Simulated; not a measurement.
## How TiS2 absorbs and reflects light

What colour and refractive index does TiS2 have at this level of theory? The cell comes from an older database entry, whose edges can differ from later determinations, mostly by under a per cent.

Calculated with an electronic-structure code; DFT, PBE, plane-wave PAW, default files, scalar-relativistic, independent-particle optical response without local fields.

The database entry behind the starting cell is an old determination (1949), so it need not match the best structure at ambient conditions.

## Step 1: Set-up

Symmetry: P-3m1, No. 164, trigonal system. Conventional cell: a = 3.412 Å, b = 3.412 Å, c = 5.695 Å, α = 90.00°, β = 90.00°, γ = 120.00°. Ti has 6 S at 2.43 Å nearest. S has 3 Ti at 2.43 Å nearest. Farther neighbours and most contacts between anions are not listed.

## Step 2: Ground state and bands

The self-consistent density comes first; it also tells whether there is a gap, which decides the occupations and the need for a Drude term.

This step: DFT, PBE, plane-wave PAW, default files, scalar-relativistic, ground state.

Input file input.yaml:

```yaml
crystal:
  lattice:
    - [3.412, 0.0, 0.0]
    - [-1.706, 2.9548786777, 0.0]
    - [0.0, 0.0, 5.695]
  atoms:
    - { symbol: Ti, position: [0.0, 0.0, 0.0] }
    - { symbol: S, position: [0.6666666667, 0.3333333333, 0.75] }
    - { symbol: S, position: [0.3333333333, 0.6666666667, 0.25] }
kpoints:
  mp_grid: { grid: [8, 8, 4] }
  band_path:
    path:
      - [[0.0, 0.0, 0.0], [0.5, 0.0, 0.0], [0.33333333, 0.33333333, 0.0], [0.0, 0.0, 0.0], [0.0, 0.0, 0.5], [0.5, 0.0, 0.5], [0.33333333, 0.33333333, 0.5], [0.0, 0.0, 0.5]]
      - [[0.5, 0.0, 0.5], [0.5, 0.0, 0.0]]
      - [[0.33333333, 0.33333333, 0.0], [0.33333333, 0.33333333, 0.5]]
    npoints: 5
scf:
  occupations: { method: fermi_dirac, width: 0.05 }
  n_extra_bands: 7
hamiltonian:
  xc: pbe
  pseudopotentials: { kind: paw }
output:
  forces: true
  stress: true
  populations: true
  write_bands: true
```

Launch:

```sh
> dft run input.yaml --threads 4 --pin off --max-ram 8192MiB --backend cpu --events-out ev --progress --plain --runs-dir out
```

Then come: spectrum. Settings of the main run: response mesh 12×12×5, line width 0.1 eV, carrier damping 0.05 eV, cutoff 420 eV, Fermi-Dirac occupations, smearing width 0.05 eV.

**Question.** What will these runs give for the Drude plasma energy, first axis; and centre of weight of the strongest loss peak in the window, first axis?

At this level (PBE, independent particles) TiS2 is a semimetal or has a tiny gap, with few carriers whose number hangs on mesh and smearing, and a Drude plasma energy of 1.2 eV along x, 1.2 eV along y and 0.9 eV along z; it reflects 47 % at 550 nm for E ∥ x. Along x the bare Drude plasma energy is 1.2 eV; Re ε first rises through zero at 0.24 eV, far lower, because interband transitions screen the carriers. Im ε is 6.3 there, so the loss peak at that energy is weak. The strongest loss structure up to 14 eV has its centre of weight at 7.2 eV; a free-electron gas of the 17.3 electrons in the f-sum would put its plasmon at 20.4 eV.

```
main peak of the optical conductivity above 1 eV, first axis          : 9.96 eV
Drude plasma energy, first axis                                       : 1.20 eV
centre of weight of the strongest loss peak in the window, first axis : 7.20 eV
```

A polished face would reflect 40 % of daylight and look orange (CIE x = 0.370, y = 0.363 under D65). In the base run ε includes the program's bounded estimate of what the bands above those summed add. The carriers' damping of 0.05 eV is typed, not computed; at 0.8 eV the carriers give 1 % of Im ε along the first axis; the rest comes from the sum over bands, which at low energy also holds close bands and the noise of the mesh. The run has no spin polarisation; magnetic order or correlation, untested here, could change the spectrum. Bands touch or overlap by little at this level, so the carriers are few and their weight hangs on smearing, mesh and functional. The Fermi-Dirac width of 0.05 eV acts as an electron temperature of 580 K in the carriers' term.

Measured cost of the runs behind these results (PBE, TiS2, 3 atoms, cutoff 420 eV), all on 4 threads of Intel Xeon at 2.50GHz (Skylake/Cascade Lake), shared host:

| run | k-mesh | dense mesh | wall time |
| --- | --- | --- | --- |
| SCF and bands | 8×8×4 | – | 2.4 s |
| SCF and optical response | 11×11×6 | 12×12×5 | 2.4 min |

[Logs are printed without paths, hosts, clocks, repeated set-up lines and the standing remarks that a program may print on its own settings, such as how far it seeks lower states.]

[Hosts, paths, dates, database ids (printed as entryN), source tags and the programs' standing remarks are cut or masked in the printed files.]
